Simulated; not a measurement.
**Grüneisen parameters and expansion of GaSb (F-43m)**

Aim: how the vibrations of GaSb shift with volume, and the expansion that follows.

Program: an electronic-structure code. Level of theory: DFT LDA, scalar-relativistic, plane waves, PAW. Results are calculated unless marked as measured.

Most raw output is cut from this account.

The database entry behind the starting cell differs from later determinations by our own check (about 0.4 % long), so it need not match the best structure at ambient conditions.

## 1. The structure

The structure is cubic, space group F-43m (No. 216). Conventional cell: a = 6.118 Å, b = 6.118 Å, c = 6.118 Å, α = 90.00°, β = 90.00°, γ = 90.00°. Nearest to Ga lie 4 Sb at 2.65 Å. Nearest to Sb lie 4 Ga at 2.65 Å. Farther neighbours are not listed.

Structure file:

```cif
data_structure
_symmetry_space_group_name_H-M 'F-43m'
_symmetry_Int_Tables_number 216
_cell_length_a 6.1180
_cell_length_b 6.1180
_cell_length_c 6.1180
_cell_angle_alpha 90.000
_cell_angle_beta 90.000
_cell_angle_gamma 90.000
_cell_volume 229.00
loop_
_atom_site_label
_atom_site_type_symbol
_atom_site_symmetry_multiplicity
_atom_site_Wyckoff_symbol
_atom_site_fract_x
_atom_site_fract_y
_atom_site_fract_z
_atom_site_occupancy
Ga1 Ga 4 a 0.00000 0.00000 0.00000 1
Sb1 Sb 4 d 0.25000 0.25000 0.75000 1
```

## 2. A first coarse run

A cheap single point shows whether the cell is a metal or an insulator and how far it is from rest; that sets the k-mesh and the occupations of what follows.

input.yaml reads:

```yaml
crystal:
  lattice:
    - [0.0, 3.059, 3.059]
    - [3.059, 0.0, 3.059]
    - [3.059, 3.059, 0.0]
  atoms:
    - { symbol: Ga, position: [0.0, 0.0, 0.0] }
    - { symbol: Sb, position: [0.25, 0.25, 0.25] }
kpoints:
  mp_grid: { grid: [6, 6, 6] }
hamiltonian:
  xc: lda
scf:
  occupations: { method: gaussian, width: 0.1 }
output:
  forces: true
  stress: true
  eigenvalues: true
```

Command:

```sh
$ dft run input.yaml --threads 4 --pin off --max-ram 8192MiB --backend cpu --events-out ev --progress --plain --runs-dir out
```

Wall time 0.96 s (4 threads of Arm Neoverse V2, shared host); peak memory 0.32 GiB.

This step gave:

```yaml
pressure: -1.645 GPa
volume_per_atom: 28.62 Å³
gap_on_the_k_mesh: 0 eV
```

The start is under -1.6 GPa at this level and looks like a metal on this mesh.

## 3. Relaxation

The vibrations must be taken about the equilibrium of this functional, not about the starting cell, so the structure is relaxed.

input.yaml, the sections that differ from step 2:

```yaml
kpoints:
  mp_grid: { grid: [12, 12, 12] }
relax:
  adjacent_minimum: "off"
  f_tol: 0.005
  max_steps: 80
  cell: { stress_tol: 0.05 }
# crystal, hamiltonian, scf, output: as in step 2
```

Run time: 6.3 s. Hardware: 4 threads; peak memory 0.43 GiB; 24 s of CPU time.

Relaxation path:

| step | energy less that of the first step (eV) | largest force component (eV/Å) | pressure (GPa) | volume (Å³) |
| --- | --- | --- | --- | --- |
| 1 | 0.0000 | 0.0000 | -1.75 | 57.25 |
| 2 | -0.0101 | 0.0000 | 0.64 | 54.71 |
| 3 | -0.0112 | 0.0000 | -0.04 | 55.36 |
| 4* | -0.0108 | 0.0000 | -0.04 | 55.36 |

Relaxation steps marked * repeat the geometry before them on a plane-wave basis chosen anew for their cell, so energy and pressure can jump there.

The run keeps the 24 symmetry operations that it works with, so distortions that break them were not tested.

| conventional cell, symmetrised | before | after | change |
| --- | --- | --- | --- |
| a (Å) | 6.118 | 6.050 | -1.1 % |
| b (Å) | 6.118 | 6.050 | -1.1 % |
| c (Å) | 6.118 | 6.050 | -1.1 % |
| volume (Å³/atom) | 28.62 | 27.68 | -3.3 % |

The relaxed structure:

```xyz
2
Lattice="0.0000 3.0251 3.0251 3.0251 0.0000 3.0251 3.0251 3.0251 0.0000" Properties=species:S:1:pos:R:3 pbc="T T T"
Ga    0.0000    0.0000    0.0000
Sb    1.5125    1.5125    1.5125
```

This step gave:

```
pressure        : -0.03710 GPa
volume per atom : 27.68 Å³
```

The relaxation ends with a pressure of -0.04 GPa.

## 4. Tight relaxation

The thresholds are tightened for a last relaxation ahead of the phonons, and where mesh or smearing change with them the cell follows.

input.yaml, the sections that differ from step 3:

```yaml
crystal:
  lattice:
    - [0.0, 3.0250672075, 3.0250672075]
    - [3.0250672075, 0.0, 3.0250672075]
    - [3.0250672075, 3.0250672075, 0.0]
  atoms:
    - { symbol: Ga, position: [0.0, 0.0, 0.0] }
    - { symbol: Sb, position: [0.25, 0.25, 0.25] }
scf:
  occupations: { method: methfessel_paxton, width: 0.15 }
relax:
  adjacent_minimum: "off"
  f_tol: 0.001
  max_steps: 60
  cell: { stress_tol: 0.01 }
# kpoints, hamiltonian, output: as in step 3
```

Run time: 6.2 s. Hardware: 4 threads; peak memory 0.43 GiB; 23 s of CPU time.

Little changed from the start: no atom moved by 0.005 Å and no cell edge by 0.1 %.

Numbers from this step:

| Quantity | Value |
| --- | --- |
| pressure | -2.43e-5 GPa |
| volume per atom | 27.66 Å³ |
| gap on the k-mesh | 0.06656 eV |

The residual pressure is -2.4e-5 GPa, small enough for phonons.

## 5. Lattice dynamics at this volume, occupations Methfessel-Paxton, smearing width 0.15 eV

Phonons at this volume give one point of F(V, T); meshes stay fixed along the series.

input.yaml reads:

```yaml
crystal:
  lattice:
    - [0.0, 3.0242603374, 3.0242603374]
    - [3.0242603374, 0.0, 3.0242603374]
    - [3.0242603374, 3.0242603374, 0.0]
  atoms:
    - { symbol: Ga, position: [0.0, 0.0, 0.0] }
    - { symbol: Sb, position: [0.25, 0.25, 0.25] }
kpoints:
  mp_grid: { grid: [12, 12, 12] }
hamiltonian:
  xc: lda
scf:
  occupations: { method: methfessel_paxton, width: 0.15 }
output:
  eigenvalues: true
phonons:
  method: dfpt
  qmesh: [4, 4, 4]
  temperatures: { t_max: 1000, t_step: 50 }
  qpath:
    path:
      - [[0.0, 0.0, 0.0], [-0.5, -0.5, 0.0], [-0.375, -0.375, 0.25]]
      - [[-0.375, 0.0, 0.375], [0.0, 0.0, 0.0], [0.0, 0.0, 0.5], [-0.5, -0.25, 0.25], [-0.5, -0.5, 0.0]]
    npoints: 10
```

Elapsed: 5.5 min, on 4 threads; peak memory 3.9 GiB.

This step gave:

| Property | Result |
| --- | --- |
| Γ frequencies | 0, 0, 0, 223.6, 223.6, 223.6 cm⁻¹ (negative: imaginary) |
| lowest frequency on the path | 0 cm⁻¹ |
| zero-point energy | 0.05436 eV/cell |
| point group | -43m |
| highest frequency | 230.3 cm⁻¹ |
| Debye temperature from the second moment | 301 K |

LO-TO term included. The phonon branches at the labelled points (cm⁻¹):

| point | branch 1 | branch 2 | branch 3 | branch 4 | branch 5 | branch 6 |
| --- | --- | --- | --- | --- | --- | --- |
| Γ | 0 | 0 | 0 | 224 | 224 | 230 |
| halfway | 50 | 50 | 102 | 212 | 212 | 226 |
| X | 53 | 53 | 160 | 208 | 210 | 210 |
| halfway | 56 | 62 | 155 | 200 | 210 | 214 |
| U | 60 | 75 | 145 | 187 | 210 | 217 |
| jump to K | 60 | 75 | 145 | 187 | 210 | 217 |
| halfway | 44 | 67 | 103 | 212 | 218 | 221 |
| Γ | 0 | 0 | 0 | 224 | 224 | 230 |
| halfway | 38 | 38 | 100 | 220 | 220 | 223 |
| L | 43 | 43 | 154 | 201 | 219 | 219 |
| halfway | 58 | 71 | 139 | 189 | 214 | 218 |
| W | 75 | 78 | 140 | 182 | 211 | 214 |
| halfway | 64 | 66 | 151 | 194 | 212 | 212 |
| X | 53 | 53 | 160 | 208 | 210 | 210 |

Tetrahedra on 20 20 20, mean over bins of 2 cm⁻¹. Table of phonon density of states by wavenumber; read off at these points:

wavenumber (cm⁻¹), phonon density of states (1/cm⁻¹/cell) and a bar:
```
      1.0      0.000 
      7.0      0.000 
     13.0      0.001 
     19.0      0.002 
     25.0      0.003 
     33.0      0.007 #
     39.0      0.013 ##
     45.0      0.041 #####
     51.0      0.046 ######
     55.0      0.076 #########
     57.0      0.069 #########
     63.0      0.051 ######
     69.0      0.048 ######
     75.0      0.057 #######
     81.0      0.002 
     89.0      0.003 
     95.0      0.004 
    101.0      0.005 #
    107.0      0.006 #
    113.0      0.008 #
    119.0      0.010 #
    125.0      0.014 ##
    131.0      0.020 ###
    137.0      0.047 ######
    139.0      0.055 #######
    143.0      0.024 ###
    151.0      0.009 #
    157.0      0.002 
    163.0      0.000 
    169.0      0.000 
    175.0      0.000 
    181.0      0.001 
    187.0      0.032 ####
    193.0      0.030 ####
    199.0      0.030 ####
    207.0      0.026 ###
    211.0      0.167 #####################
    213.0      0.144 ##################
    219.0      0.242 ##############################
    225.0      0.016 ##
    231.0      0.000
```

Harmonic. Thermo, by row:

| T (K) | F_vib (meV/atom) | S (J/mol-atom/K) | C_V (J/mol-atom/K) |
| --- | --- | --- | --- |
| 0 | 27.18 | 0 | 0 |
| 50 | 26.11 | 5.959 | 9.202 |
| 100 | 20.64 | 15.03 | 17.08 |
| 150 | 10.78 | 22.75 | 20.72 |
| 200 | -2.68 | 28.97 | 22.39 |
| 250 | -19.05 | 34.06 | 23.25 |
| 300 | -37.84 | 38.35 | 23.74 |
| 350 | -58.69 | 42.03 | 24.05 |
| 400 | -81.33 | 45.26 | 24.25 |
| 450 | -105.5 | 48.12 | 24.39 |
| 500 | -131.2 | 50.7 | 24.5 |
| 550 | -158.1 | 53.04 | 24.57 |
| 600 | -186.1 | 55.18 | 24.63 |
| 650 | -215.2 | 57.15 | 24.68 |
| 700 | -245.3 | 58.98 | 24.71 |
| 750 | -276.3 | 60.69 | 24.74 |
| 800 | -308.2 | 62.29 | 24.77 |
| 850 | -340.9 | 63.79 | 24.79 |
| 900 | -374.3 | 65.21 | 24.8 |
| 950 | -408.4 | 66.55 | 24.82 |
| 1000 | -443.2 | 67.82 | 24.83 |

The modes has structure finer than the step of the table below, so its rows give means over 10 cm⁻¹, whole bins alone (the curve runs from -10 to 247 cm⁻¹). Peaks (cm⁻¹: height): Ga 56.3: 0.0280, 218.1: 0.116; Sb 56.3: 0.0425, 138.8: 0.0393, 218.1: 0.0732.

Phonopy on the run's constants, 17x17x17 mesh, Gaussian sigma 2.0 cm⁻¹. Table of modes by wavenumber; means over each step; values in 1/cm⁻¹/cell:

| wavenumber (cm⁻¹) | Ga | Sb |
| --- | --- | --- |
| 0 | 2.3e-5 | 4.0e-5 |
| 10 | 1.9e-4 | 3.3e-4 |
| 20 | 7.9e-4 | 0.00137 |
| 30 | 0.00200 | 0.00339 |
| 40 | 0.00749 | 0.0123 |
| 50 | 0.0188 | 0.0295 |
| 60 | 0.0239 | 0.0359 |
| 70 | 0.0200 | 0.0289 |
| 80 | 0.00883 | 0.0125 |
| 90 | 0.00111 | 0.00232 |
| 100 | 0.00144 | 0.00319 |
| 110 | 0.00201 | 0.00488 |
| 120 | 0.00281 | 0.00799 |
| 130 | 0.00401 | 0.0165 |
| 140 | 0.00401 | 0.0310 |
| 150 | 8.9e-4 | 0.0101 |
| 160 | 4.0e-5 | 0.00132 |
| 170 | 9.0e-7 | 6.5e-7 |
| 180 | 0.00742 | 5.8e-4 |
| 190 | 0.0259 | 0.00385 |
| 200 | 0.0226 | 0.00569 |
| 210 | 0.0628 | 0.0373 |
| 220 | 0.0769 | 0.0477 |
| 230 | 0.00585 | 0.00305 |
| 240 | 1.1e-5 | 5.7e-6 |

Born charge (rows field, columns displacement) (e), principal values of the symmetric part by kind of site:

| atom | atoms with these values | low | middle | high | mean |
| --- | --- | --- | --- | --- | --- |
| Ga1 | 1 | 1.66 | 1.66 | 1.66 | 1.66 |
| Sb2 | 1 | -1.66 | -1.66 | -1.66 | -1.66 |

In full for Ga1:

```
1.66 0.00 0.00
0.00 1.66 0.00
0.00 0.00 1.66
```

ε∞:

```
20.48  0.00  0.00
 0.00 20.48  0.00
 0.00  0.00 20.48
```

No LO-TO term. Modes at Γ, with each element's share of the kinetic energy:

| mode | frequency (cm⁻¹) | symmetry | Ga % | Sb % |
| --- | --- | --- | --- | --- |
| 1 | 0.0 | T2 | 36 | 64 |
| 2 | 0.0 | T2 | 36 | 64 |
| 3 | 0.0 | T2 | 36 | 64 |
| 4 | 223.6 | T2 | 64 | 36 |
| 5 | 223.6 | T2 | 64 | 36 |
| 6 | 223.6 | T2 | 64 | 36 |

Displacements in mode 4 (223.6 cm⁻¹), the largest set to 1:
```
Ga1 -0.45  1.00  0.39
Sb2  0.26 -0.57 -0.22
```

No mode is imaginary beyond numerical noise at the solved wavevectors.

## 6. A cell at another volume, V/V0 1.015

Symmetry fixes every atom, so a single point at the scaled cell gives the energy and pressure of this member.

The cell differs from the one that the last finished run ended in (a 4.277 → 4.298 Å, b 4.277 → 4.298 Å, c 4.277 → 4.298 Å).

input.yaml, the sections that differ from step 5:

```yaml
crystal:
  lattice:
    - [0.0, 3.0393066564, 3.0393066564]
    - [3.0393066564, 0.0, 3.0393066564]
    - [3.0393066564, 3.0393066564, 0.0]
  atoms:
    - { symbol: Ga, position: [0.0, 0.0, 0.0] }
    - { symbol: Sb, position: [0.25, 0.25, 0.25] }
output:
  forces: true
  stress: true
  eigenvalues: true
  write_density: true
  write_potential: true
  elf: true
  volumetric_format: npy
# kpoints, hamiltonian, scf: as in step 5
# phonons: removed
```

Run time: 2.4 s. Hardware: 4 threads; peak memory 0.41 GiB; 7.3 s of CPU time.

Numbers from this step:

```yaml
pressure: -0.7908 GPa
volume_per_atom: 28.08 Å³
gap_on_the_k_mesh: 0 eV
```

ELF in the ac plane of a cell with a along [110], b along [-110] and c along [001] of the cube at fractional y = 0.000, with atoms of Ga and Sb within 0.2 Å of it. It is the smooth field of the valence electrons, not physical close to the nuclei.

Ten even steps from '_' (0.00) to '@' (0.63), each cell a mean:
```
__::++%%@@%%##%%@@**--..__::++%%@@%%##%%@@**--..
--==##@@##++++**@@@@++----==##@@##++++**@@@@++--
==**@@%%==::..--**@@%%++==**@@%%==::..--**@@%%++
++##@@**::____..++%%%%++++##@@**::____..++%%%%++
::++##**--____..++##**--::++##**--____..++##**--
..--****++----==**##==....--****++----==**##==..
__..==**##******##++::____..==**##******##++::__
____..==**######++::________..==**######++::____
______..::--==--..____________..::--==--..______
__________....____________________....__________
....__________________......__________________..
--::..____________..::----::..____________..::--
++==--::________..::==++++==--::________..::==++
======--..____..::============--..____..::======
..--====--::::--====--::..--====--::::--====--::
::..==++**********==::__::..==++**********==::__
```
Columns run along a (8.6 Å), rows up along c (6.1 Å), edges of the conventional cell, whose origin can differ from the input's. Atoms in or near the plane, at fractional coordinates: Ga at (0.50, 0.00), Ga at (0.00, 0.00), Sb at (0.75, 0.75), Sb at (0.25, 0.75).

Valence density in the ac plane of a cell with a along [110], b along [-110] and c along [001] of the cube at fractional y = 0.000, with atoms of Ga and Sb within 0.2 Å of it. It is the smooth field of the valence electrons, not physical close to the nuclei.

Ten steps, logarithmic in the rise over the least value, from '0' (0 e/Å³) to '9' (34 e/Å³), each cell a mean:
```
852111111137852111111137
321122221123321122221123
111235642111111235642111
001247863100001247863100
000247752100000247752100
000124431000000124431000
000011110000000011110000
000000000000000000000000
000000000000000000000000
000000000000000000000000
000000000000000000000000
000000000000000000000000
000000000000000000000000
210000000011210000000011
631000000125631000000125
962100000148962100000148
```
Columns run along a (8.6 Å), rows up along c (6.1 Å), edges of the conventional cell, whose origin can differ from the input's. Atoms in or near the plane, at fractional coordinates: Ga at (0.50, 0.00), Ga at (0.00, 0.00), Sb at (0.75, 0.75), Sb at (0.25, 0.75).

Electrostatic potential energy in the ac plane of a cell with a along [110], b along [-110] and c along [001] of the cube at fractional y = 0.000, with atoms of Ga and Sb within 0.2 Å of it. With pseudopotentials it is smooth inside the atoms' cores, unlike the true potential.

Ten even steps from '0' (-19 eV) to '9' (11 eV), each cell a mean:
```
113787778611113787778611
136742236742136742236742
677510003776677510003776
987300001689987300001689
998400001699998400001699
998620014899998620014899
999864457999999864457999
999998889999999998889999
999999999999999999999999
999999999999999999999999
999999999999999999999999
999999999999999999999999
889999999998889999999998
457999999864457999999864
115899999721115899999721
113799998511113799998511
```
Columns run along a (8.6 Å; values clipped at the 3rd and 97th percentile), rows up along c (6.1 Å), edges of the conventional cell, whose origin can differ from the input's. Atoms in or near the plane, at fractional coordinates: Ga at (0.50, 0.00), Ga at (0.00, 0.00), Sb at (0.75, 0.75), Sb at (0.25, 0.75).

## 7. Phonons, occupations Methfessel-Paxton, smearing width 0.15 eV

input.yaml, the sections that differ from step 6:

```yaml
output:
  eigenvalues: true
phonons:
  method: dfpt
  qmesh: [4, 4, 4]
  temperatures: { t_max: 1000, t_step: 50 }
  qpath:
    path:
      - [[0.0, 0.0, 0.0], [-0.5, -0.5, 0.0], [-0.375, -0.375, 0.25]]
      - [[-0.375, 0.0, 0.375], [0.0, 0.0, 0.0], [0.0, 0.0, 0.5], [-0.5, -0.25, 0.25], [-0.5, -0.5, 0.0]]
    npoints: 10
# crystal, kpoints, hamiltonian, scf: as in step 6
```

The job ended after 5.1 min (4 threads; peak memory 3.9 GiB).

No mode is imaginary beyond numerical noise at the solved wavevectors. The highest zone-centre mode (no LO–TO term) moved by -2.2 % for a volume change of +1.5 %.

## 8. Single point at a scaled cell, V/V0 0.985

The cell differs from the one that the last finished run ended in (a 4.298 → 4.255 Å, b 4.298 → 4.255 Å, c 4.298 → 4.255 Å).

input.yaml, the sections that differ from step 7:

```yaml
crystal:
  lattice:
    - [0.0, 3.0090627928, 3.0090627928]
    - [3.0090627928, 0.0, 3.0090627928]
    - [3.0090627928, 3.0090627928, 0.0]
  atoms:
    - { symbol: Ga, position: [0.0, 0.0, 0.0] }
    - { symbol: Sb, position: [0.25, 0.25, 0.25] }
output:
  forces: true
  stress: true
  eigenvalues: true
# kpoints, hamiltonian, scf: as in step 7
# phonons: removed
```

It took 1.4 s on 4 threads; peak memory 0.4 GiB; 4.9 s of CPU time.

The run ends at a pressure of 0.87 GPa.

## 9. Lattice dynamics at this volume, occupations Methfessel-Paxton, smearing width 0.15 eV (run 2)

The same q-mesh and k-mesh are kept at every volume, so that much of their error can cancel in the differences.

input.yaml, the sections that differ from step 8:

```yaml
output:
  eigenvalues: true
phonons:
  method: dfpt
  qmesh: [4, 4, 4]
  temperatures: { t_max: 1000, t_step: 50 }
  qpath:
    path:
      - [[0.0, 0.0, 0.0], [-0.5, -0.5, 0.0], [-0.375, -0.375, 0.25]]
      - [[-0.375, 0.0, 0.375], [0.0, 0.0, 0.0], [0.0, 0.0, 0.5], [-0.5, -0.25, 0.25], [-0.5, -0.5, 0.0]]
    npoints: 10
# crystal, kpoints, hamiltonian, scf: as in step 8
```

Elapsed: 5.6 min, on 4 threads; peak memory 3.8 GiB.

LO-TO term included. Phonon branches along the path, in cm⁻¹:

| point | branch 1 | branch 2 | branch 3 | branch 4 | branch 5 | branch 6 |
| --- | --- | --- | --- | --- | --- | --- |
| Γ | 0 | 0 | 0 | 228 | 228 | 235 |
| halfway | 50 | 50 | 104 | 217 | 217 | 230 |
| X | 51 | 51 | 163 | 211 | 215 | 215 |
| halfway | 54 | 61 | 158 | 203 | 215 | 219 |
| U | 58 | 75 | 148 | 191 | 215 | 222 |
| jump to K | 58 | 75 | 148 | 191 | 215 | 222 |
| halfway | 43 | 67 | 104 | 216 | 222 | 226 |
| Γ | 0 | 0 | 0 | 228 | 228 | 235 |
| halfway | 37 | 37 | 102 | 225 | 225 | 227 |
| L | 42 | 42 | 156 | 206 | 224 | 224 |
| halfway | 58 | 71 | 142 | 193 | 219 | 223 |
| W | 75 | 78 | 143 | 185 | 216 | 220 |
| halfway | 63 | 64 | 154 | 198 | 217 | 218 |
| X | 51 | 51 | 163 | 211 | 215 | 215 |

No mode is imaginary beyond numerical noise at the solved wavevectors. The highest zone-centre mode (no LO–TO term) moved by +2.2 % for a volume change of -1.5 %.

## 10. Single point at a scaled cell, V/V0 1.03

input.yaml, the sections that differ from step 9:

```yaml
crystal:
  lattice:
    - [0.0, 3.0542054565, 3.0542054565]
    - [3.0542054565, 0.0, 3.0542054565]
    - [3.0542054565, 3.0542054565, 0.0]
  atoms:
    - { symbol: Ga, position: [0.0, 0.0, 0.0] }
    - { symbol: Sb, position: [0.25, 0.25, 0.25] }
output:
  forces: true
  stress: true
  eigenvalues: true
# kpoints, hamiltonian, scf: as in step 9
# phonons: removed
```

Run time: 1.4 s. Hardware: 4 threads; peak memory 0.4 GiB; 4.8 s of CPU time.

The run ends at a pressure of -1.52 GPa.

## 11. Phonons, occupations Methfessel-Paxton, smearing width 0.15 eV (run 2)

input.yaml, the sections that differ from step 10:

```yaml
output:
  eigenvalues: true
phonons:
  method: dfpt
  qmesh: [4, 4, 4]
  temperatures: { t_max: 1000, t_step: 50 }
  qpath:
    path:
      - [[0.0, 0.0, 0.0], [-0.5, -0.5, 0.0], [-0.375, -0.375, 0.25]]
      - [[-0.375, 0.0, 0.375], [0.0, 0.0, 0.0], [0.0, 0.0, 0.5], [-0.5, -0.25, 0.25], [-0.5, -0.5, 0.0]]
    npoints: 10
# crystal, kpoints, hamiltonian, scf: as in step 10
```

Run time: 5.2 min. Hardware: 4 threads; peak memory 3.9 GiB; 20 min of CPU time.

No mode is imaginary beyond numerical noise at the solved wavevectors. The highest zone-centre mode (no LO–TO term) moved by -4.1 % for a volume change of +3.0 %.

## 12. A cell at another volume, V/V0 0.97

The cell differs from the one that the last finished run ended in (a 4.319 → 4.234 Å, b 4.319 → 4.234 Å, c 4.319 → 4.234 Å).

input.yaml, the sections that differ from step 11:

```yaml
crystal:
  lattice:
    - [0.0, 2.9937101645, 2.9937101645]
    - [2.9937101645, 0.0, 2.9937101645]
    - [2.9937101645, 2.9937101645, 0.0]
  atoms:
    - { symbol: Ga, position: [0.0, 0.0, 0.0] }
    - { symbol: Sb, position: [0.25, 0.25, 0.25] }
output:
  forces: true
  stress: true
  eigenvalues: true
# kpoints, hamiltonian, scf: as in step 11
# phonons: removed
```

Elapsed: 1.3 s, on 4 threads; peak memory 0.4 GiB; 4.7 s of CPU time.

The run ends at a pressure of 1.83 GPa.

(Part 1 of 2 ends here.)

[Logs are printed without paths, hosts, clocks, repeated set-up lines and the standing remarks that a program may print on its own settings, such as how far it seeks lower states.]

[Hosts, paths, dates, database ids (printed as entryN), source tags and the programs' standing remarks are cut or masked in the printed files.]

[A step with changed settings may run another functional than the one named; its input shows which.]

[Pressures of single members of a volume series are the stress at the run's cutoff; with an incomplete basis they can lie off −dE/dV of the same runs, and they are not shown converged.]
